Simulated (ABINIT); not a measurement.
# Quasiparticle gap of PbI2 (P-3m1) in ABINIT, part 2 of 3

Wanted: ground state, empty states, screening and self-energy for PbI2 (P-3m1).

ABINIT 10.8.3; PBE and many-body steps on it, plane waves. Known limits of the many-body steps: not at the basis limit; exchange with frozen shells missing; no spin-orbit coupling; coarse k mesh.

So far. Step 2 (Ground state): The gap is direct, at (0.000, 0.000, 0.500).

### Step 3. Bands along the symmetry lines

Level of this step: DFT, PBE, plane waves, norm-conserving pseudopotentials (ABINIT).

The cheap functional maps the bands first; the places of the edges decide which points the dearer methods must see.

run.abi reads:

```
acell 3*1.0 Angstrom
rprim 
  4.554999999978 0.000000000005 0.000000000000
  -2.277499999993 3.944745714217 0.000000000000
  0.000000000000 0.000000000000 6.977000000000
ntypat 2
znucl 82 53
natom 3
typat 1 2 2
xred 
  0.000000000000 0.000000000000 0.000000000000
  0.333333333333 0.666666666667 0.265000000000
  0.666666666667 0.333333333333 0.735000000000
pp_dirpath "pseudos"
pseudos "Pb.upf, I.upf"
ecut 31
iscf -2
irdden 1
kptopt 0
nkpt 75
kpt 
  0.00000000 0.00000000 0.00000000
  0.06250000 0.00000000 0.00000000
  0.12500000 0.00000000 0.00000000
  0.18750000 0.00000000 0.00000000
  0.25000000 0.00000000 0.00000000
  0.31250000 0.00000000 0.00000000
  0.37500000 0.00000000 0.00000000
  0.43750000 0.00000000 0.00000000
  0.50000000 0.00000000 0.00000000
  0.47916667 0.04166667 0.00000000
  0.45833333 0.08333333 0.00000000
  0.43750000 0.12500000 0.00000000
  0.41666666 0.16666666 0.00000000
  0.39583333 0.20833333 0.00000000
  0.37500000 0.25000000 0.00000000
  0.35416666 0.29166666 0.00000000
  0.33333333 0.33333333 0.00000000
  0.29166666 0.29166666 0.00000000
  0.25000000 0.25000000 0.00000000
  0.20833333 0.20833333 0.00000000
  0.16666666 0.16666666 0.00000000
  0.12500000 0.12500000 0.00000000
  0.08333333 0.08333333 0.00000000
  0.04166667 0.04166667 0.00000000
  0.00000000 0.00000000 0.00000000
  0.00000000 0.00000000 0.06250000
  0.00000000 0.00000000 0.12500000
  0.00000000 0.00000000 0.18750000
  0.00000000 0.00000000 0.25000000
  0.00000000 0.00000000 0.31250000
  0.00000000 0.00000000 0.37500000
  0.00000000 0.00000000 0.43750000
  0.00000000 0.00000000 0.50000000
  0.06250000 0.00000000 0.50000000
  0.12500000 0.00000000 0.50000000
  0.18750000 0.00000000 0.50000000
  0.25000000 0.00000000 0.50000000
  0.31250000 0.00000000 0.50000000
  0.37500000 0.00000000 0.50000000
  0.43750000 0.00000000 0.50000000
  0.50000000 0.00000000 0.50000000
  0.47916667 0.04166667 0.50000000
  0.45833333 0.08333333 0.50000000
  0.43750000 0.12500000 0.50000000
  0.41666666 0.16666666 0.50000000
  0.39583333 0.20833333 0.50000000
  0.37500000 0.25000000 0.50000000
  0.35416666 0.29166666 0.50000000
  0.33333333 0.33333333 0.50000000
  0.29166666 0.29166666 0.50000000
  0.25000000 0.25000000 0.50000000
  0.20833333 0.20833333 0.50000000
  0.16666666 0.16666666 0.50000000
  0.12500000 0.12500000 0.50000000
  0.08333333 0.08333333 0.50000000
  0.04166667 0.04166667 0.50000000
  0.00000000 0.00000000 0.50000000
  0.50000000 0.00000000 0.50000000
  0.50000000 0.00000000 0.43750000
  0.50000000 0.00000000 0.37500000
  0.50000000 0.00000000 0.31250000
  0.50000000 0.00000000 0.25000000
  0.50000000 0.00000000 0.18750000
  0.50000000 0.00000000 0.12500000
  0.50000000 0.00000000 0.06250000
  0.50000000 -0.00000000 0.00000000
  0.33333333 0.33333333 0.50000000
  0.33333333 0.33333333 0.43750000
  0.33333333 0.33333333 0.37500000
  0.33333333 0.33333333 0.31250000
  0.33333333 0.33333333 0.25000000
  0.33333333 0.33333333 0.18750000
  0.33333333 0.33333333 0.12500000
  0.33333333 0.33333333 0.06250000
  0.33333333 0.33333333 0.00000000
istwfk *1
nband 21
nbdbuf 2
tolwfr 1e-08
nstep 40
prtwf 0
prtvol 0
indata_prefix "in"
outdata_prefix "out"
tmpdata_prefix "tmp"
```

Launch:

```bash
> OMP_NUM_THREADS=1 mpirun -n 4 abinit run.abi > log
```

Numbers of over 12 decimals in the logs are rounded to 6 here.

The program printed:

```text
.Version 10.8.3 of ABINIT. v10.8.2 released Aug 2026.

 Symmetries : space group P-3 m 1 (#164); Bravais hP (primitive hexag.)
[... echo of the input left out ...]
== DATASET  1 ==================================================================
-   mpi_nproc: 4, omp_nthreads: 1 (-1 if OMP is not activated)

--- !DatasetInfo
iteration_state: {dtset: 1, }
dimensions: {natom: 3, nkpt: 75, mband: 21, nsppol: 1, nspinor: 1, nspden: 1, mpw: 7018, }
cutoff_energies: {ecut:  31.0, pawecutdg:  -1.0, }
electrons: {nelect:   2.80000000E+01, charge:   0.00000000E+00, occopt:   1.00000000E+00, tsmear:   1.00000000E-02, }

 Real(R)+Recip(G) space primitive vectors, cartesian coordinates (Bohr,Bohr^-1):
 R(1)=  8.6077025  0.0000000  0.0000000  G(1)=  0.1161750  0.0670737  0.0000000
 R(2)= -4.3038513  7.4544890  0.0000000  G(2)=  0.0000000  0.1341474  0.0000000
 R(3)=  0.0000000  0.0000000 13.1846192  G(3)=  0.0000000  0.0000000  0.0758460
 Unit cell volume ucvol=  8.4600459E+02 bohr^3
 Angles (23,13,12)=  9.00000000E+01  9.00000000E+01  1.20000000E+02 degrees

 getcut: wavevector=  0.0000  0.0000  0.0000  ngfft=  45  45  72
         ecut(hartree)=     31.000   => boxcut(ratio)=   2.03948

--- Pseudopotential description ------------------------------------------------
- Pb Generated using ONCVPSP code by D. R. Hamann
- 82.00000  14.00000  171031                  znucl, zion, pspdat
12 -101130 2 -1 1678                          pspcod,pspxc,lmax,lloc,mmax
     nproj     2     2     2
  pspatm : epsatm=   44.51699805
         --- l  ekb(1:nproj) -->
             0    6.252189    1.204459
             1    4.269705    0.573330
             2   -3.257075   -0.848448
 pspatm: atomic psp has been read  and splines computed

- I Generated using ONCVPSP code by D. R. Hamann
- 53.00000   7.00000  171031                  znucl, zion, pspdat
12 -101130 2 -1 1196                          pspcod,pspxc,lmax,lloc,mmax
     nproj     2     2     2
  pspatm : epsatm=   19.17056757
         --- l  ekb(1:nproj) -->
[...]
pspatm: atomic psp has been read  and splines computed

--------------------------------------------------------------------------------

================================================================================
 prteigrs : about to open file out_EIG
 Non-SCF case, kpt    1 (  0.00000  0.00000  0.00000), residuals and eigenvalues=
  3.49E-09  8.01E-09  1.84E-09  2.38E-09  4.49E-09  6.79E-09  2.49E-09  6.32E-09
  6.90E-09  2.51E-09  7.15E-09  6.43E-09  9.70E-09  3.68E-09  8.13E-09  2.28E-09
  3.71E-09  8.51E-09  7.44E-09  9.92E-07  9.87E-09
 -5.4378E-01 -5.4378E-01 -5.4329E-01 -5.4300E-01 -5.4300E-01 -4.0160E-01
 -3.7406E-01 -2.0577E-01  5.1201E-03  1.0159E-02  1.0159E-02  1.3424E-02
  1.3424E-02  2.1775E-02  1.3826E-01  1.7140E-01  1.7140E-01  2.8351E-01
[...]
Non-SCF case, kpt    2 (  0.06250  0.00000  0.00000), residuals and eigenvalues=
[...]
8.06E-09  7.29E-09  6.45E-09  2.73E-08  9.93E-05
[...]
Non-SCF case, kpt   74 (  0.33333  0.33333  0.06250), residuals and eigenvalues=
[...]
Non-SCF case, kpt   75 (  0.33333  0.33333  0.00000), residuals and eigenvalues=
[...]
-3.7122E-01 -2.2817E-01 -4.5193E-02 -4.5193E-02 -3.7775E-02 -1.1822E-02
 -1.1822E-02  2.2222E-02  2.0635E-01  2.0635E-01  2.1645E-01  2.8399E-01
[...]
--- !ResultsGS
iteration_state: {dtset: 1, }
comment   : Summary of ground state results
lattice_vectors:
- [  8.6077025,   0.0000000,   0.0000000, ]
- [ -4.3038513,   7.4544890,   0.0000000, ]
- [  0.0000000,   0.0000000,  13.1846192, ]
lattice_lengths: [   8.60770,    8.60770,   13.18462, ]
lattice_angles: [ 90.000,  90.000, 120.000, ] # degrees, (23, 13, 12)
lattice_volume:   8.4600459E+02
convergence: {deltae:  0.000E+00, res2:  0.000E+00, residm:  9.969E-09, diffor:  0.000E+00, }
etotal    :  -9.63288437E+01
entropy   :   0.00000000E+00
fermie    :   4.77435820E-02
cartesian_stress_tensor: null
pressure_GPa: null
xred      :
- [  0.0000E+00,   0.0000E+00,   0.0000E+00, Pb]
- [  3.3333E-01,   6.6667E-01,   2.6500E-01,  I]
- [  6.6667E-01,   3.3333E-01,   7.3500E-01,  I]
cartesian_forces: null
force_length_stats: {min: null, max: null, mean: null, }

 Integrated electronic density in atomic spheres:
 ------------------------------------------------
 Atom  Sphere_radius  Integrated_density
[...]
================================================================================

 ----iterations are completed or convergence reached----

 Mean square residual over all n,k,spin=   51.763E-10; max=  99.689E-10
 reduced coordinates (array xred) for    3 atoms
[...]
0.333333333333      0.666666666667      0.265000000000
       0.666666666667      0.333333333333      0.735000000000

 cartesian coordinates (angstrom) at end:
    1      0.000000     0.000000     0.000000
    2     -2.67e-12     2.629830     1.848905
    3      2.277500     1.314915     5.128095
 length scales=  1.889726125908  1.889726125908  1.889726125908 bohr
              =  1.000000000000  1.000000000000  1.000000000000 angstroms
 prteigrs : about to open file out_EIG
 Eigenvalues (hartree) for nkpt=  75  k points:
 kpt#   1, nband= 21, wtk=  1.00000, kpt=  0.0000  0.0000  0.0000 (reduced coord)
[...]
kpt#   2, nband= 21, wtk=  1.00000, kpt=  0.0625  0.0000  0.0000 (reduced coord)
[...]
kpt#   3, nband= 21, wtk=  1.00000, kpt=  0.1250  0.0000  0.0000 (reduced coord)
[...]
kpt#  74, nband= 21, wtk=  1.00000, kpt=  0.3333  0.3333  0.0625 (reduced coord)
[...]
0.21588    0.28454    0.31284    0.31284    0.38633
 kpt#  75, nband= 21, wtk=  1.00000, kpt=  0.3333  0.3333  0.0000 (reduced coord)
  -0.54450   -0.54450   -0.54289   -0.54289   -0.54279   -0.37122   -0.37122   -0.22817
  -0.04519   -0.04519   -0.03778   -0.01182   -0.01182    0.02222    0.20635    0.20635
   0.21645    0.28399    0.31208    0.31208    0.38579

== END DATASET(S) ==============================================================
================================================================================

 -outvars: echo values of variables after computation  --------
            nband          21
             nkpt          75
          spgroup         164
 [... the other variables as echoed above ...]

 Calculation completed.
```

Elapsed: 54 s, on 4 MPI ranks of Arm Neoverse V1, shared host; peak memory 0.45 GiB; 3.6 min of CPU time.

Numbers from this step:

| Quantity | Value |
| --- | --- |
| gap | 2.221 eV |
| k of the valence top | 0, 0, 0.5 |
| k of the conduction bottom | 0, 0, 0.5 |
| least direct gap | 2.221 eV |

The gap is 2.221 eV, as in the run before at this level.

Electronic bands along the path, in eV, zero at the top of the highest filled band:

```
    point  band 11  band 12  band 13  band 14  band 15  band 16  band 17  band 18
        Γ    -1.02    -0.93    -0.93    -0.71     2.46     3.37     3.37     6.42
  halfway    -1.72    -0.76    -0.73    -0.23     2.83     3.63     3.74     5.86
        M    -2.10    -1.57    -0.78    -0.38     2.87     3.70     4.75     5.08
  halfway    -2.30    -1.51    -1.30    -0.50     3.60     3.96     4.69     5.56
        K    -2.33    -1.62    -1.62    -0.69     4.32     4.32     4.59     6.43
  halfway    -1.38    -1.31    -0.73    -0.27     3.33     3.53     3.85     6.16
        Γ    -1.02    -0.93    -0.93    -0.71     2.46     3.37     3.37     6.42
  halfway    -1.11    -0.82    -0.82    -0.26     2.34     3.27     3.27     6.53
        A    -1.16    -0.76    -0.76     0.00     2.22     3.17     3.17     6.43
  halfway    -1.55    -1.35    -0.97    -0.44     3.16     3.78     4.02     6.09
        L    -1.73    -1.35    -1.14    -0.66     3.24     3.74     4.17     5.82
  halfway    -2.20    -0.93    -0.85    -0.39     3.37     3.69     3.97     6.37
        H    -2.68    -0.77    -0.77    -0.08     3.37     3.37     4.17     7.07
  halfway    -1.77    -1.18    -1.07    -0.21     3.18     3.89     4.06     6.18
        A    -1.16    -0.76    -0.76     0.00     2.22     3.17     3.17     6.43
jump to L    -1.73    -1.35    -1.14    -0.66     3.24     3.74     4.17     5.82
  halfway    -2.01    -1.13    -0.95    -0.74     3.11     3.93     4.17     5.43
        M    -2.10    -1.57    -0.78    -0.38     2.87     3.70     4.75     5.08
jump to H    -2.68    -0.77    -0.77    -0.08     3.37     3.37     4.17     7.07
  halfway    -2.52    -1.16    -1.16    -0.38     3.83     3.83     4.38     6.66
        K    -2.33    -1.62    -1.62    -0.69     4.32     4.32     4.59     6.43
```

### Step 4. Empty states on the mesh, 3×3×2 mesh, 118 bands

The sums over transitions need many empty states on a uniform mesh; this step solves for them.

run.abi reads:

```
acell 3*1.0 Angstrom
rprim 
  4.554999999978 0.000000000005 0.000000000000
  -2.277499999993 3.944745714217 0.000000000000
  0.000000000000 0.000000000000 6.977000000000
ntypat 2
znucl 82 53
natom 3
typat 1 2 2
xred 
  0.000000000000 0.000000000000 0.000000000000
  0.333333333333 0.666666666667 0.265000000000
  0.666666666667 0.333333333333 0.735000000000
pp_dirpath "pseudos"
pseudos "Pb.upf, I.upf"
ecut 31
ngkpt 3 3 2
nshiftk 1
shiftk 0 0 0
kptopt 1
chksymbreak 0
iscf -2
irdden 1
istwfk *1
nband 118
nbdbuf 10
tolwfr 1e-09
nstep 60
prtvol 0
indata_prefix "in"
outdata_prefix "out"
tmpdata_prefix "tmp"
```

The program printed:

```text
.Version 10.8.3 of ABINIT. v10.8.2 released Aug 2026.

 Symmetries : space group P-3 m 1 (#164); Bravais hP (primitive hexag.)
[... echo of the input left out ...]
== DATASET  1 ==================================================================
-   mpi_nproc: 4, omp_nthreads: 1 (-1 if OMP is not activated)

--- !DatasetInfo
iteration_state: {dtset: 1, }
dimensions: {natom: 3, nkpt: 6, mband: 118, nsppol: 1, nspinor: 1, nspden: 1, mpw: 7018, }
cutoff_energies: {ecut:  31.0, pawecutdg:  -1.0, }
electrons: {nelect:   2.80000000E+01, charge:   0.00000000E+00, occopt:   1.00000000E+00, tsmear:   1.00000000E-02, }

 Real(R)+Recip(G) space primitive vectors, cartesian coordinates (Bohr,Bohr^-1):
 R(1)=  8.6077025  0.0000000  0.0000000  G(1)=  0.1161750  0.0670737  0.0000000
 R(2)= -4.3038513  7.4544890  0.0000000  G(2)=  0.0000000  0.1341474  0.0000000
 R(3)=  0.0000000  0.0000000 13.1846192  G(3)=  0.0000000  0.0000000  0.0758460
 Unit cell volume ucvol=  8.4600459E+02 bohr^3
 Angles (23,13,12)=  9.00000000E+01  9.00000000E+01  1.20000000E+02 degrees

 getcut: wavevector=  0.0000  0.0000  0.0000  ngfft=  45  45  72
         ecut(hartree)=     31.000   => boxcut(ratio)=   2.03948

--- Pseudopotential description ------------------------------------------------
- Pb Generated using ONCVPSP code by D. R. Hamann
- 82.00000  14.00000  171031                  znucl, zion, pspdat
12 -101130 2 -1 1678                          pspcod,pspxc,lmax,lloc,mmax
     nproj     2     2     2
  pspatm : epsatm=   44.51699805
         --- l  ekb(1:nproj) -->
             0    6.252189    1.204459
             1    4.269705    0.573330
             2   -3.257075   -0.848448
 pspatm: atomic psp has been read  and splines computed

- I Generated using ONCVPSP code by D. R. Hamann
- 53.00000   7.00000  171031                  znucl, zion, pspdat
12 -101130 2 -1 1196                          pspcod,pspxc,lmax,lloc,mmax
     nproj     2     2     2
  pspatm : epsatm=   19.17056757
         --- l  ekb(1:nproj) -->
[...]
pspatm: atomic psp has been read  and splines computed

--------------------------------------------------------------------------------

================================================================================
 prteigrs : about to open file out_EIG
 Non-SCF case, kpt    1 (  0.00000  0.00000  0.00000), residuals and eigenvalues=
  4.87E-10  5.76E-10  1.35E-10  1.33E-10  5.98E-10  3.93E-10  4.03E-10  4.19E-10
  4.68E-10  3.43E-10  5.82E-10  4.07E-10  7.54E-10  2.03E-10  5.45E-10  6.45E-10
  8.92E-10  2.89E-10  3.49E-10  5.53E-10  2.09E-10  5.70E-10  5.22E-10  6.76E-10
[...]
1.71E-07  1.52E-06  1.45E-06  1.35E-04  7.42E-04  7.88E-06
 -5.4378E-01 -5.4378E-01 -5.4329E-01 -5.4300E-01 -5.4300E-01 -4.0160E-01
 -3.7406E-01 -2.0577E-01  5.1201E-03  1.0159E-02  1.0159E-02  1.3424E-02
[...]
1.6957E+00  1.7087E+00  1.7087E+00  1.7125E+00  1.7431E+00  1.7431E+00
  1.7553E+00  1.7941E+00  1.7988E+00  1.8115E+00
 prteigrs : prtvol=0 or 1, do not print more k-points.

--- !ResultsGS
iteration_state: {dtset: 1, }
comment   : Summary of ground state results
lattice_vectors:
- [  8.6077025,   0.0000000,   0.0000000, ]
- [ -4.3038513,   7.4544890,   0.0000000, ]
- [  0.0000000,   0.0000000,  13.1846192, ]
lattice_lengths: [   8.60770,    8.60770,   13.18462, ]
lattice_angles: [ 90.000,  90.000, 120.000, ] # degrees, (23, 13, 12)
lattice_volume:   8.4600459E+02
convergence: {deltae:  0.000E+00, res2:  0.000E+00, residm:  9.955E-10, diffor:  0.000E+00, }
etotal    :  -9.63288437E+01
entropy   :   0.00000000E+00
fermie    :   4.77435820E-02
cartesian_stress_tensor: null
pressure_GPa: null
xred      :
- [  0.0000E+00,   0.0000E+00,   0.0000E+00, Pb]
- [  3.3333E-01,   6.6667E-01,   2.6500E-01,  I]
- [  6.6667E-01,   3.3333E-01,   7.3500E-01,  I]
cartesian_forces: null
force_length_stats: {min: null, max: null, mean: null, }

 Integrated electronic density in atomic spheres:
 ------------------------------------------------
 Atom  Sphere_radius  Integrated_density
[...]
================================================================================

 ----iterations are completed or convergence reached----

 Mean square residual over all n,k,spin=   52.667E-11; max=  99.549E-11
 reduced coordinates (array xred) for    3 atoms
[...]
0.333333333333      0.666666666667      0.265000000000
       0.666666666667      0.333333333333      0.735000000000

 cartesian coordinates (angstrom) at end:
    1      0.000000     0.000000     0.000000
    2     -2.67e-12     2.629830     1.848905
    3      2.277500     1.314915     5.128095
 length scales=  1.889726125908  1.889726125908  1.889726125908 bohr
              =  1.000000000000  1.000000000000  1.000000000000 angstroms
 prteigrs : about to open file out_EIG
 Eigenvalues (hartree) for nkpt=   6  k points:
 kpt#   1, nband=118, wtk=  0.05556, kpt=  0.0000  0.0000  0.0000 (reduced coord)
[...]
1.49125    1.49125    1.49125    1.51389    1.52936    1.52936    1.56961    1.59765
   1.59765    1.64727    1.64727    1.65718    1.69566    1.70865    1.70865    1.71247
   1.74310    1.74310    1.75527    1.79413    1.79876    1.81153
 prteigrs : prtvol=0 or 1, do not print more k-points.

== END DATASET(S) ==============================================================
================================================================================

 -outvars: echo values of variables after computation  --------
            nband         118
             nkpt           6
          spgroup         164
 [... the other variables as echoed above ...]

 Calculation completed.
```

The job ended after 61 s (4 MPI ranks; peak memory 0.38 GiB; 4.1 min of CPU time).

This step gave:

```yaml
gap: 2.221 eV
k_of_the_valence_top: 0, 0, 0.5
k_of_the_conduction_bottom: 0, 0, 0.5
least_direct_gap: 2.221 eV
k_points_computed: 6
lowest_point_of_the_top_converged_band_above_the_valence_top: 42.08 eV
```

On this mesh the gap is 2.221 eV.

(Part 2 of 3 ends here.)

[Paths, hosts, dates, memory and timing lines, banners, echoed tables and standing remarks are left out of the program output.]

[Logs are printed without paths, hosts, clocks, repeated set-up lines and the standing remarks that a program may print on its own settings, such as how far it seeks lower states.]

[Runs of the session that timed out or met a known fault of the program may be left out.]

[Hosts, paths, dates, database ids (printed as entryN), source tags and the programs' standing remarks are cut or masked in the printed files.]

[G0W0 gaps are taken among the corrected bands and points alone; a level outside them can change the order at an edge.]

[Where the unnamed code stands beside ABINIT at settings called matched, ABINIT's density can come from a denser mesh and the files from another edition; pairs whose starting gaps differed by over 0.03 eV were left out, so agreement reads better than it is.]
